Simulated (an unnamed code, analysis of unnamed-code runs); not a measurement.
# The vacancy V_O (site 2) in Li2Si2O5 (Ccc2) at charge 0

Aim: the structure, spin and electronic states of V_O (site 2) in Li2Si2O5 (Ccc2) with charge 0. The model is a cell of 72 host atoms with 1 O taken out.

Program: the unnamed code. Level of theory: plane-wave PAW DFT, LDA; relaxation and single points of a defect supercell. Results are calculated unless marked as measured.

### 1. The starting structure

The cell holds 71 atoms: 16 Li, 16 Si and 39 O. Its edges and angles: a = 9.450 Å, b = 11.469 Å, c = 7.798 Å, α = 111.6°, β = 90.0°, γ = 90.0°. It derives from Li2Si2O5 (space group Ccc2). Nearest the centre at fractional (0.533, 0.269, 0.273): Si44 at 1.65 Å, Si6 at 1.65 Å, Li2 at 2.00 Å, O51 at 2.61 Å, O16 at 2.61 Å, O31 at 2.63 Å, O48 at 2.65 Å, O47 at 2.65 Å.

Structure file:

```xyz
71
Lattice="0.0000 0.0000 9.4501 -11.4688 0.0000 0.0000 2.8672 -7.2513 0.0000" Properties=species:S:1:pos:R:3 pbc="T T T"
Li    1.9984   -6.4271    1.9117
Li   -0.8688   -0.8242    4.2743
Li   -1.9984   -6.4271    4.2743
Li   -4.8656   -0.8242    1.9117
Si    0.8991   -5.1176    4.2787
Si   -3.7663   -2.1338    4.2787
Si   -0.8991   -5.1176    1.9162
Si   -1.9681   -2.1338    1.9162
O    -1.9116   -6.2326    2.3835
O    -4.7788   -1.0188    0.0209
O    -1.4336   -3.6257    2.2002
O    -0.9556   -1.0188    2.3835
O     1.4336   -3.6257    4.5627
O    -2.3073   -1.9768    0.3132
O     0.5599   -5.2745    2.6757
O    -3.4271   -1.9768    2.6757
O    -0.5599   -5.2745    0.3132
O     1.9116   -6.2326    0.0209
Li   -3.7360   -6.4271    1.9117
Li   -6.6032   -0.8242    4.2743
Li   -7.7328   -6.4271    4.2743
Li  -10.6000   -0.8242    1.9117
Si   -4.8353   -5.1176    4.2787
Si   -9.5007   -2.1338    4.2787
Si   -6.6335   -5.1176    1.9162
Si   -7.7025   -2.1338    1.9162
O    -7.6460   -6.2326    2.3835
O   -10.5132   -1.0188    0.0209
O    -7.1680   -3.6257    2.2002
O    -6.6900   -1.0188    2.3835
O    -4.3008   -3.6257    4.5627
O    -8.0418   -1.9768    0.3132
O    -5.1746   -5.2745    2.6757
O    -9.1615   -1.9768    2.6757
O    -6.2943   -5.2745    0.3132
O    -3.8228   -6.2326    0.0209
Li    1.9984   -6.4271    6.6368
Li   -0.8688   -0.8242    8.9993
Li   -1.9984   -6.4271    8.9993
Li   -4.8656   -0.8242    6.6368
Si    0.8991   -5.1176    9.0037
Si   -3.7663   -2.1338    9.0037
Si   -0.8991   -5.1176    6.6412
Si   -1.9681   -2.1338    6.6412
O    -1.9116   -6.2326    7.1085
O    -4.7788   -1.0188    4.7460
O    -1.4336   -3.6257    6.9253
O    -0.9556   -1.0188    7.1085
O     1.4336   -3.6257    9.2878
O     0.5599   -5.2745    7.4008
O    -3.4271   -1.9768    7.4008
O    -0.5599   -5.2745    5.0383
O     1.9116   -6.2326    4.7460
Li   -3.7360   -6.4271    6.6368
Li   -6.6032   -0.8242    8.9993
Li   -7.7328   -6.4271    8.9993
Li  -10.6000   -0.8242    6.6368
Si   -4.8353   -5.1176    9.0037
Si   -9.5007   -2.1338    9.0037
Si   -6.6335   -5.1176    6.6412
Si   -7.7025   -2.1338    6.6412
O    -7.6460   -6.2326    7.1085
O   -10.5132   -1.0188    4.7460
O    -7.1680   -3.6257    6.9253
O    -6.6900   -1.0188    7.1085
O    -4.3008   -3.6257    9.2878
O    -8.0418   -1.9768    5.0383
O    -5.1746   -5.2745    7.4008
O    -9.1615   -1.9768    7.4008
O    -6.2943   -5.2745    5.0383
O    -3.8228   -6.2326    4.7460
```

Screening for the image-charge correction: ε∞ = (2.52, 2.54, 2.57), ε0 = (5.05, 4.97, 5.61), from a response run on this crystal (DFPT, PBEsol) at that run's own cell.

The cell's shortest repeat is 7.8 Å.

### 2. Relaxing the atoms, LDA

Each atom starts 0.08 Å or so off its site in a random direction. Forces are taken at the zone centre alone.

Input file q0.relax_smeared/input.yaml:

```yaml
crystal:
  lattice:
    - [0.0, 0.0, 4.72505638]
    - [-5.73440358, 0.0, 0.0]
    - [2.86720179, -7.25132004, 0.0]
  atoms:
    - { symbol: Li, position: [0.40459393, 0.09467187, 0.88633699] }
    - { symbol: Li, position: [0.90459393, 0.20833488, 0.11366301] }
    - { symbol: Li, position: [0.90459393, 0.79166512, 0.88633699] }
    - { symbol: Li, position: [0.40459393, 0.90532813, 0.11366301] }
    - { symbol: Si, position: [0.90553177, 0.19607674, 0.70574114] }
    - { symbol: Si, position: [0.90553177, 0.80392326, 0.29425886] }
    - { symbol: Si, position: [0.40553177, 0.5096644, 0.70574114] }
    - { symbol: Si, position: [0.40553177, 0.4903356, 0.29425886] }
    - { symbol: O, position: [0.50443221, 0.76311, 0.85950602] }
    - { symbol: O, position: [0.00443221, 0.90360398, 0.14049398] }
    - { symbol: O, position: [0.46564433, 0.5, 0.5] }
    - { symbol: O, position: [0.50443221, 0.23689, 0.14049398] }
    - { symbol: O, position: [0.96564433, 0.0, 0.5] }
    - { symbol: O, position: [0.06628727, 0.53867542, 0.27261196] }
    - { symbol: O, position: [0.56628727, 0.26606347, 0.72738804] }
    - { symbol: O, position: [0.56628727, 0.73393653, 0.27261196] }
    - { symbol: O, position: [0.06628727, 0.46132458, 0.72738804] }
    - { symbol: O, position: [0.00443221, 0.09639602, 0.85950602] }
  supercell: [2, 2, 1]
  defects: [{ vacancy: 49 }]
basis:
  ecutwfc: 420
  xc_grid: 2
hamiltonian:
  xc: lda
kpoints:
  mp_grid: { grid: [1, 1, 1] }
scf:
  occupations: { method: fermi_dirac, width: 0.01 }
  max_iter: 100
output:
  forces: true
  charged_corrections: { epsilon: [2.52, 2.54, 2.57], static_epsilon: [5.05, 4.97, 5.61] }
relax:
  f_tol: 0.01
  max_steps: 80
  random_displacement: { amplitude: 0.08, seed: 8 }
checkpoint:
  write: "../q0.relax_smeared.run"
  compress: false
  write_wavefunctions: true
  write_every: 100000
```

Launch:

```bash
$ dft run input.yaml --threads 4 --pin off --max-ram 7536MiB --backend cpu --events-out ev --progress --plain --runs-dir out
```

Numbers of over 12 decimals in the logs are rounded to 6 here.

Log:

```text
[... repeated set-up lines and file paths are left out, and long positions are rounded to six places ...]
Engine: dft, x86_64-unknown-linux-gnu
Pseudopotentials: kind: paw
Pseudopotential: Li, paw, valence charge 3, recommended cutoff 420 eV (normal), Li.paw
Pseudopotential: Si, paw, valence charge 4, recommended cutoff 420 eV (normal), Si.paw
Pseudopotential: O, paw, valence charge 6, recommended cutoff 420 eV (normal), O.paw
Functional definition: SPW92
  exchange = slater_x
  correlation = pw_c
Crystal: 71 atoms, lattice volume = 785.909 Å³
Basis set: ecut = 420 eV, 15371 PW (Γ), exchange–correlation on 128×160×108 points (8 copies of the dense FFT grid, shifted against one another)
Bands: 244, of which v1, the nominal top of the filled ones, is band 173 counted from 1 (172 counted from 0)
Symmetry: 1 space group operations
k-points: 1
Non-local potential: Li, projectors of the file, l = 0: 3, l = 1: 2, l = 2: 1
Non-local potential: Si, projectors of the file, l = 0: 2, l = 1: 2, l = 2: 2
Non-local potential: O, projectors of the file, l = 0: 2, l = 1: 2, l = 2: 1
PAW form: soft (Blöchl's): semilocal exchange-correlation on the pseudo side does not see the compensation charge
PAW frozen core: Si, regenerated for the run's functional, and the local potential with it (the file was generated under x = pbe(κ = 0.804, μ = 0.219515), c = pbe(β = 0.066725))
PAW frozen core: O, regenerated for the run's functional, and the local potential with it (the file was generated under x = pbe(κ = 0.804, μ = 0.219515), c = pbe(β = 0.066725))
PAW one-centre angular grid: Li, 110 points (default); XC on 64 Gauss nodes
PAW one-centre angular grid: Si, 110 points (default); XC on 64 Gauss nodes
PAW one-centre angular grid: O, 110 points (default); XC on 64 Gauss nodes
Initial density: superposition of atomic densities (neutral atoms: chi_scale 0, normalization atom), corrected by the library's trained network
Initial wavefunctions: pseudopotential atomic-orbital guess
Functional: x = slater, c = lda
SCF iter   1: F=—  HF=-34705.937659 eV  |F-HF|=—  |Δ(HF+E_count)|=         —  Δρ=1.38e-2  dr2=1.33e0  ethr=1.77e-3  ⟨swp⟩=6.0  Hψ=1085  notcnv=0  defer=32
preconditioner: auto → Resta (q_TF=auto, 2.380 Å⁻¹)  ε∞=3.2  [insulator: Δε(μ)=4.090 eV  Ē_g=16.006 eV  σ=0.010 eV  W_gap=1.00  n_scr=182 (ndim 8)  ℏωp=23.5 eV  f_vac=0.103  D(μ)=0.00/eV (n_scr^D=0)  ε∞_Penn≈3.2]
SCF iter   2: F=—  HF=-34705.505313 eV  |F-HF|=—  |Δ(HF+E_count)|=   4.32e-1  Δρ=4.01e-3  dr2=5.87e-2  ethr=3.83e-4  ⟨swp⟩=2.0  Hψ=384  notcnv=0  defer=63
SCF iter   3: F=—  HF=-34705.479771 eV  |F-HF|=—  |Δ(HF+E_count)|=   2.55e-2  Δρ=1.78e-3  dr2=1.91e-2  ethr=1.70e-5  ⟨swp⟩=2.0  Hψ=362  notcnv=0  defer=63
SCF iter   4: F=—  HF=-34705.473159 eV  |F-HF|=—  |Δ(HF+E_count)|=   6.61e-3  Δρ=6.16e-4  dr2=2.69e-3  ethr=5.52e-6  ⟨swp⟩=2.0  Hψ=362  notcnv=0  defer=63
SCF iter   5: F=—  HF=-34705.472648 eV  |F-HF|=—  |Δ(HF+E_count)|=   5.11e-4  Δρ=1.91e-4  dr2=3.14e-4  ethr=7.76e-7  ⟨swp⟩=2.0  Hψ=313  notcnv=0  defer=63
SCF iter   6: F=—  HF=-34705.473557 eV  |F-HF|=—  |Δ(HF+E_count)|=   9.09e-4  Δρ=6.84e-5  dr2=3.69e-5  ethr=9.08e-8  ⟨swp⟩=2.0  Hψ=307  notcnv=0  defer=63
SCF iter   7: F=—  HF=-34705.473558 eV  |F-HF|=—  |Δ(HF+E_count)|=   5.00e-7  Δρ=3.38e-5  dr2=8.22e-6  ethr=1.07e-8  ⟨swp⟩=2.0  Hψ=319  notcnv=0  defer=63
SCF iter   8: F=-34705.473557 eV  HF=-34705.473557 eV  |F-HF|=2.49e-8  |Δ(HF+E_count)|=   5.19e-7  Δρ=6.37e-6  dr2=4.16e-7  ethr=7.23e-10  ⟨swp⟩=4.0  Hψ=696  notcnv=0
SCF 1 converged in 8 iterations: F = -34705.473557 eV  dr2 = 4.16e-7
  greatest PAW one-centre occupation: 1.000 electrons in one spin orbital (limit 2), on the Li atom at site 37 (counted from 0), in its partial waves of l = 0
relax step   1: F+E_penalty+E_count = -34705.47355719 eV  Δ(F+E_penalty+E_count) = +0.000e0 eV  max|allowed force component| = 5.682e0 eV/Å  Δτ_max = 0.0000 Å  (8 SCF iters, dr2 threshold 2.50e-6 eV, accepted)
[... the SCF cycles and remarks between the steps are left out from here to the last step ...]
relax step   2: F+E_penalty+E_count = -34708.90595421 eV  Δ(F+E_penalty+E_count) = -3.432e0 eV  max|allowed force component| = 3.479e0 eV/Å  Δτ_max = 0.1325 Å  (6 SCF iters, dr2 threshold 1.00e-4 eV, accepted)
relax step   3: F+E_penalty+E_count = -34711.13549432 eV  Δ(F+E_penalty+E_count) = -2.230e0 eV  max|allowed force component| = 4.993e-1 eV/Å  Δτ_max = 0.2000 Å  (7 SCF iters, dr2 threshold 1.00e-4 eV, accepted)
relax step   4: F+E_penalty+E_count = -34711.22272599 eV  Δ(F+E_penalty+E_count) = -8.723e-2 eV  max|allowed force component| = 1.921e-1 eV/Å  Δτ_max = 0.0498 Å  (6 SCF iters, dr2 threshold 1.56e-5 eV, accepted)
relax step   5: F+E_penalty+E_count = -34711.26728132 eV  Δ(F+E_penalty+E_count) = -4.456e-2 eV  max|allowed force component| = 1.665e-1 eV/Å  Δτ_max = 0.1123 Å  (7 SCF iters, dr2 threshold 2.31e-6 eV, accepted)
relax step   6: F+E_penalty+E_count = -34711.27551994 eV  Δ(F+E_penalty+E_count) = -8.239e-3 eV  max|allowed force component| = 1.199e-1 eV/Å  Δτ_max = 0.0762 Å  (6 SCF iters, dr2 threshold 4.10e-6 eV, accepted)
relax step   7: F+E_penalty+E_count = -34711.27993870 eV  Δ(F+E_penalty+E_count) = -4.419e-3 eV  max|allowed force component| = 6.478e-2 eV/Å  Δτ_max = 0.0419 Å  (5 SCF iters, dr2 threshold 7.47e-6 eV, accepted)
relax step   8: F+E_penalty+E_count = -34711.28040987 eV  Δ(F+E_penalty+E_count) = -4.712e-4 eV  max|allowed force component| = 2.417e-2 eV/Å  Δτ_max = 0.0061 Å  (5 SCF iters, dr2 threshold 1.22e-6 eV, accepted)
SCF iter   1: F=—  HF=-34711.279617 eV  |F-HF|=—  |Δ(HF+E_count)|=         —  Δρ=1.89e-4  dr2=2.32e-4  ethr=7.29e-7  ⟨swp⟩=4.0  Hψ=560  notcnv=0  defer=66
SCF iter   2: F=—  HF=-34711.279563 eV  |F-HF|=—  |Δ(HF+E_count)|=   5.42e-5  Δρ=9.86e-5  dr2=6.03e-5  ethr=6.71e-8  ⟨swp⟩=2.0  Hψ=282  notcnv=0  defer=66
SCF iter   3: F=—  HF=-34711.280469 eV  |F-HF|=—  |Δ(HF+E_count)|=   9.07e-4  Δρ=4.81e-5  dr2=1.42e-5  ethr=1.74e-8  ⟨swp⟩=2.0  Hψ=323  notcnv=0  defer=66
SCF iter   4: F=—  HF=-34711.280466 eV  |F-HF|=—  |Δ(HF+E_count)|=   3.56e-6  Δρ=9.04e-6  dr2=5.06e-7  ethr=4.11e-9  ⟨swp⟩=2.0  Hψ=325  notcnv=0  defer=66
SCF iter   5: F=—  HF=-34711.280466 eV  |F-HF|=—  |Δ(HF+E_count)|=   3.11e-8  Δρ=5.33e-6  dr2=1.65e-7  ethr=2.89e-11  ⟨swp⟩=4.0  Hψ=730  notcnv=0
SCF iter   6: F=-34711.280466 eV  HF=-34711.280466 eV  |F-HF|=2.32e-9  |Δ(HF+E_count)|=   3.98e-8  Δρ=1.29e-6  dr2=9.08e-9  ethr=2.89e-11  ⟨swp⟩=4.0  Hψ=695  notcnv=0
SCF 9 converged in 6 iterations: F = -34711.280466 eV  dr2 = 9.08e-9
relax step   9: F+E_penalty+E_count = -34711.28046575 eV  Δ(F+E_penalty+E_count) = -5.589e-5 eV  max|allowed force component| = 9.309e-3 eV/Å  Δτ_max = 0.0034 Å  (6 SCF iters, accepted)
NSCF: frozen V_eff on 1 k-points
the band table was solved once a step of the walk had ended and its energy, with any forces and stress, was formed, with the checks that follow a solve (1146 applications of the Hamiltonian). They found nothing against the state; [...]
SCF converged after 6 iterations
Free energy (F): -34711.280466 eV
Harris-Foulkes:  -34711.280466 eV  (|F-HF|=2.32e-9)
Internal energy: -34711.280466 eV  (E = F + TS)
E sigma→0 (E₀):  -34711.280466 eV
Fermi energy:    5.555692 eV
--- Per-component energies (eV) ---
  E_band       = -2434.875738
  E_kinetic    = 8010.141676
  E_local      = -20304.053875  (includes V_loc(G=0)·N_el)
  E_nonlocal   = 1837.066436
  E_hartree    = 7199.368462
  E_xc         = -3914.498642
  E_vxc        = -4665.417365  (∫ρ·V_xc dr)
  E_paw        = -13853.592233  (= ΣΔE_a)
  E_vpaw       = -1711.451193  (= ΣTr[D̂ρ^β])
  E_aug_tail   = 0.101798  (compensation charges beyond the density's cutoff)
  E_ewald      = -13690.943317
  E_core_change = 5.129229  (= ΣΔE_core)
  E_smearing   = -0.000000  (= −TS)
  E_closure    = 0.000000  (closes the sum)
  Σ components = -34711.280466   (vs F -34711.280466, Δ=0.00e0)
--- Forces (eV/Å), atoms counted from 1 ---
  atom   1  Li     0.00008726     0.00061098     0.00110695
  atom   2  Li     0.00015457     0.00146795     0.00017160
  [... 3 atoms left out ...]
  atom   6  Si     0.00266415     0.00012852     0.00013803
  [... 5 atoms left out ...]
  atom  12  O     -0.00007227    -0.00034903    -0.00264857
  [... 3 atoms left out ...]
  atom  16  O      0.00115387     0.00085253    -0.00290102
  [... 14 atoms left out ...]
  atom  31  O     -0.00394706    -0.00549944    -0.00252971
  [... 12 atoms left out ...]
  atom  44  Si    -0.00076605     0.00015375    -0.00930938
  [... 1 atom left out ...]
  atom  46  O     -0.00209854     0.00348819     0.00070247
  atom  47  O      0.00148528    -0.00048349     0.00297583
  atom  48  O      0.00066694     0.00169270     0.00340268
  [... 2 atoms left out ...]
  atom  51  O      0.00143914     0.00109315     0.00653777
  [... 20 atoms left out ...]
  max |Σ_I F_I| component: 1.07e-5 eV/Å
--- Band table (eV) ---
  k-point 0: bands = ["-38.3860", "-38.3076", "-38.0554", "-38.0445", [... 236 left out ...] "14.6035", "14.6716", "14.7318", "14.8590"]
--- Relaxed structure (9 steps of the walk, 9 accepted, 0 SCFs on fresh bases) ---
  F+E_penalty+E_count = -34711.28046575 eV   max|allowed force component| = 9.309e-3 eV/Å
  atoms:
    - { symbol: Li, position: [0.198141, 0.049327, 0.889702] }
    - { symbol: Li, position: [0.459778, 0.089599, 0.096751] }
    [... 3 atoms left out ...]
    - { symbol: Si, position: [0.474822, 0.394528, 0.295938] }
    [... 5 atoms left out ...]
    - { symbol: O, position: [0.260531, 0.113040, 0.140929] }
    [... 3 atoms left out ...]
    - { symbol: O, position: [0.303900, 0.355694, 0.268411] }
    [... 14 atoms left out ...]
    - { symbol: O, position: [0.486363, 0.499635, 0.502963] }
    [... 12 atoms left out ...]
    - { symbol: Si, position: [0.678426, 0.263729, 0.294743] }
    [... 1 atom left out ...]
    - { symbol: O, position: [0.510516, 0.448565, 0.140079] }
    - { symbol: O, position: [0.713303, 0.259374, 0.496810] }
    - { symbol: O, position: [0.714905, 0.130346, 0.139904] }
    [... 2 atoms left out ...]
    - { symbol: O, position: [0.789499, 0.368181, 0.267022] }
    [... 20 atoms left out ...]
```

Elapsed: 12 s, on 4 threads of AMD EPYC 9R45, shared host; peak memory 0.93 GiB; 41 s of CPU time.

Step by step:

| step | energy less that of the first step (eV) | largest force component (eV/Å) |
| --- | --- | --- |
| 1 | 0.0000 | 5.6822 |
| 2 | -3.4324 | 3.4791 |
| 3 | -5.6619 | 0.4993 |
| 4 | -5.7492 | 0.1921 |
| 5 | -5.7937 | 0.1665 |
| 6 | -5.8020 | 0.1199 |
| 7 | -5.8064 | 0.0648 |
| 8 | -5.8069 | 0.0242 |
| 9 | -5.8069 | 0.0093 |

The atoms that moved most (Å, from the sites as typed, ahead of the random displacement, the mean shift of all atoms taken out):

| atom | dx | dy | dz | length |
| --- | --- | --- | --- | --- |
| O48 | -0.129 | 0.001 | -0.348 | 0.372 |
| Si44 | -0.202 | -0.007 | -0.226 | 0.303 |
| O16 | 0.126 | 0.027 | 0.200 | 0.238 |
| Si6 | 0.099 | -0.016 | 0.213 | 0.235 |
| O47 | -0.107 | 0.020 | -0.180 | 0.211 |
| Li2 | 0.128 | 0.119 | 0.075 | 0.190 |
| Li38 | -0.068 | -0.049 | -0.150 | 0.172 |
| O63 | 0.106 | 0.098 | -0.001 | 0.144 |

The largest force component ends at 0.0093 eV/Å, within the tolerance of 0.01 eV/Å. The energy fell by 5.81 eV, counted from the randomly displaced start.

The atoms nearest to the centre after the run:

```
atom  distance (Å)
Si44         1.388
 Si6         1.485
 Li2         2.129
 O48         2.313
 O16         2.387
 O47         2.473
 O46         2.627
 O31         2.628
 O51         2.682
```

Among the atoms that came to bonding distance: Si6–Si44 2.44 Å (from 2.97).

(Part 1 of 2 ends here.)

[Logs are printed without paths, hosts, clocks, repeated set-up lines and the standing remarks that a program may print on its own settings, such as how far it seeks lower states.]

[Hosts, paths, dates, database ids (printed as entryN), source tags and the programs' standing remarks are cut or masked in the printed files.]

[A defect's name tells the site on which it was built; relaxed atoms can leave that site.]

[For some hosts the program warned that the k-mesh of the response run may be too coarse for force constants and the static dielectric constant; such warnings are not shown here.]
